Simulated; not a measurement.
# BN: second-harmonic generation and kin

Aim: the second-order susceptibility of BN, which has no centre of inversion. The cell comes from an older database entry, whose edges can differ from later determinations, mostly by under a per cent.

Method: DFT, PBE, plane-wave PAW, default files, scalar-relativistic, independent-particle optical response without local fields.

This is a report of a sequence of runs, with most program output left out.

The database entry behind the starting cell has ideal inner coordinates that were not refined, so it need not match the best structure at ambient conditions.

## 1. Starting point

The structure is hexagonal, space group P6_3mc (No. 186). Conventional cell: a = 2.536 Å, b = 2.536 Å, c = 4.199 Å, α = 90.00°, β = 90.00°, γ = 120.00°. Nearest to N lie 4 B at 1.56 to 1.57 Å. Nearest to B lie 4 N at 1.56 to 1.57 Å. Farther neighbours and most contacts between anions are not listed.

## 2. Ground state and bands

The self-consistent density comes first; it also tells whether there is a gap, which decides the occupations and the need for a Drude term.

This step: DFT, PBE, plane-wave PAW, default files, scalar-relativistic, ground state.

Input file input.yaml:

```yaml
crystal:
  lattice:
    - [2.536, 0.0, 0.0]
    - [-1.268, 2.196240424, 0.0]
    - [0.0, 0.0, 4.199]
  atoms:
    - { symbol: "N", position: [0.3333333333, 0.6666666667, 0.875] }
    - { symbol: "N", position: [0.6666666667, 0.3333333333, 0.375] }
    - { symbol: B, position: [0.3333333333, 0.6666666667, 0.5] }
    - { symbol: B, position: [0.6666666667, 0.3333333333, 0.0] }
kpoints:
  mp_grid: { grid: [10, 10, 5] }
  band_path:
    path:
      - [[0.0, 0.0, 0.0], [0.5, 0.0, 0.0], [0.33333333, 0.33333333, 0.0], [0.0, 0.0, 0.0], [0.0, 0.0, 0.5], [0.5, 0.0, 0.5], [0.33333333, 0.33333333, 0.5], [0.0, 0.0, 0.5]]
      - [[0.5, 0.0, 0.5], [0.5, 0.0, 0.0]]
      - [[0.33333333, 0.33333333, 0.0], [0.33333333, 0.33333333, 0.5]]
    npoints: 6
scf:
  occupations: { method: fermi_dirac, width: 0.05 }
  n_extra_bands: 8
hamiltonian:
  xc: pbe
  pseudopotentials: { kind: paw }
output:
  forces: true
  stress: true
  populations: true
  write_bands: true
  write_density: true
  write_potential: true
  elf: true
  volumetric_format: npy
```

Started as:

```sh
> dft run input.yaml --threads 4 --pin off --max-ram 8192MiB --backend cpu --events-out ev --progress --plain --runs-dir out
```

The job ended after 0.65 s (4 threads of Intel Xeon Platinum 8488C (Sapphire Rapids), shared host; peak memory 0.44 GiB).

Read-outs, printed or worked out from the files:

| Item | Value |
| --- | --- |
| free energy | -1084.4707 eV |
| Fermi energy | 14.18 eV |
| gap by band count | 5.415 eV |
| electrons | 16 |
| symmetry operations | 12 |
| pressure | 7.975 GPa |
| gap on the k-mesh | 5.415 eV |
| volume | 23.39 Å³ |
| gap on the path | 5.218 eV |
| least direct gap on the path | 8.361 eV |

There is a gap, 5.22 eV on the path. The cell is left with a pressure of 8.0 GPa and forces up to 0.06 eV/Å, as it stands unrelaxed at this level.

## 3. Spectrum

The spectrum is a sum over vertical transitions between filled and empty bands at the fixed density, so many empty bands are needed.

This step: DFT, PBE, plane-wave PAW, default files, scalar-relativistic, independent-particle optical response without local fields.

input.yaml, the sections that differ from step 2:

```yaml
kpoints:
  mp_grid: { grid: [10, 10, 5] }
scf:
  occupations: { method: fixed }
output:
  optics:
    e_range: [0, 20]
    de: 0.05
    sigma: 0.1
    nscf_kmesh: { grid: [12, 12, 6] }
    bands: { spectra_wanted_up_to: 20 }
# crystal, hamiltonian: as in step 2
```

It took 15 s on 4 threads; peak memory 0.75 GiB.

This step gave:

* electronic dielectric constant ε∞, mean over x, y and z (by symmetry where fewer were run): 4.708
* absorption onset, first axis (α over 10⁴ cm⁻¹, or the direct gap if that lies higher): 8.508 eV
* main peak of Im epsilon, first axis: 10.77 eV
* least direct gap on the mesh: 8.361 eV
* bands summed: 24
* spectra valid up to: 28.23 eV
* program's estimate of the k-sum error in Im epsilon: 0.04 %
* electrons in the f-sum: 12.79

Im ε against photon energy; read off at these points:

```
photon energy (eV)  E ∥ x or y  E ∥ z
              8.00           0      0
              8.50      0.0598  0.297
              9.00       0.608   2.61
              9.50        1.62   5.30
             10.00        3.79   10.1
             10.50        10.1   14.0
             10.65        16.5   15.6
             10.75        18.6   15.3
             11.00        15.9   14.7
             11.50        12.8   9.87
             11.80        14.3   9.01
             12.00        12.9   8.56
             12.50        9.33   7.51
             13.00        7.73   8.31
             13.50        8.16   9.98
             14.00        8.07   8.23
             14.50        7.26   6.23
             15.00        5.84   5.29
             15.50        4.71   4.38
             16.00        3.79   3.55
             16.50        3.49   3.44
             17.00        2.94   2.32
             17.50        2.49   2.05
             18.00        1.99   1.60
             18.50        2.04   1.52
             19.00        1.78   1.38
             19.50        1.57   1.68
             20.00        1.42   1.57
```

The Im ε (E ∥ x or y) has its highest peak at 10.8 eV. 

## 4. Second-order susceptibility

Perturbation theory gives the static χ(2) as a third derivative of the energy, with local fields and without empty bands; it vanishes with a centre of inversion.

This step: DFT, PBE, plane-wave PAW, default files, scalar-relativistic, static second-order response by perturbation theory.

input.yaml, as its differences from that of step 3:

```diff
@@ -17,8 +17,3 @@
   pseudopotentials: { kind: paw }
-output:
-  optics:
-    e_range: [0, 20]
-    de: 0.05
-    sigma: 0.1
-    nscf_kmesh: { grid: [12, 12, 6] }
-    bands: { spectra_wanted_up_to: 20 }
+dielectric:
+  raman: true
```

Run time: 62 s. Hardware: 4 threads; peak memory 1.5 GiB; 3.9 min of CPU time.

This step gave:

* largest chi(2) component at low energy: 5.398 pm/V

Static second-order susceptibility; symmetry ties some of these components together. Chi2, by row:

| component | χ(2) (pm/V) | d (pm/V) |
| --- | --- | --- |
| xxz | -2.75 | -1.38 |
| yyz | -2.75 | -1.38 |
| zzz | 5.4 | 2.7 |

## 5. Summary of results

```
gap on the path                                                                                                    : 5.22 eV
least direct gap on the path                                                                                       : 8.36 eV
electronic dielectric constant ε∞, mean over x, y and z (by symmetry where fewer were run) (independent particles) : 4.71
absorption onset, first axis (α over 10⁴ cm⁻¹, or the direct gap if that lies higher)                              : 8.51 eV
main peak of Im epsilon, first axis                                                                                : 10.8 eV
largest chi(2) component at low energy (second-order susceptibility)                                               : 5.40 pm/V
```

**Reading.** The largest component at low energy is 5.40 pm/V. In the base spectrum excitons and phonon-assisted transitions are missing, and so are local fields; PBE gaps are as a rule too small, which pulls the onset down and ε∞ up. In the base run ε includes the program's bounded estimate of what the bands above those summed add.

[Logs are printed without paths, hosts, clocks, repeated set-up lines and the standing remarks that a program may print on its own settings, such as how far it seeks lower states.]

[Hosts, paths, dates, database ids (printed as entryN), source tags and the programs' standing remarks are cut or masked in the printed files.]
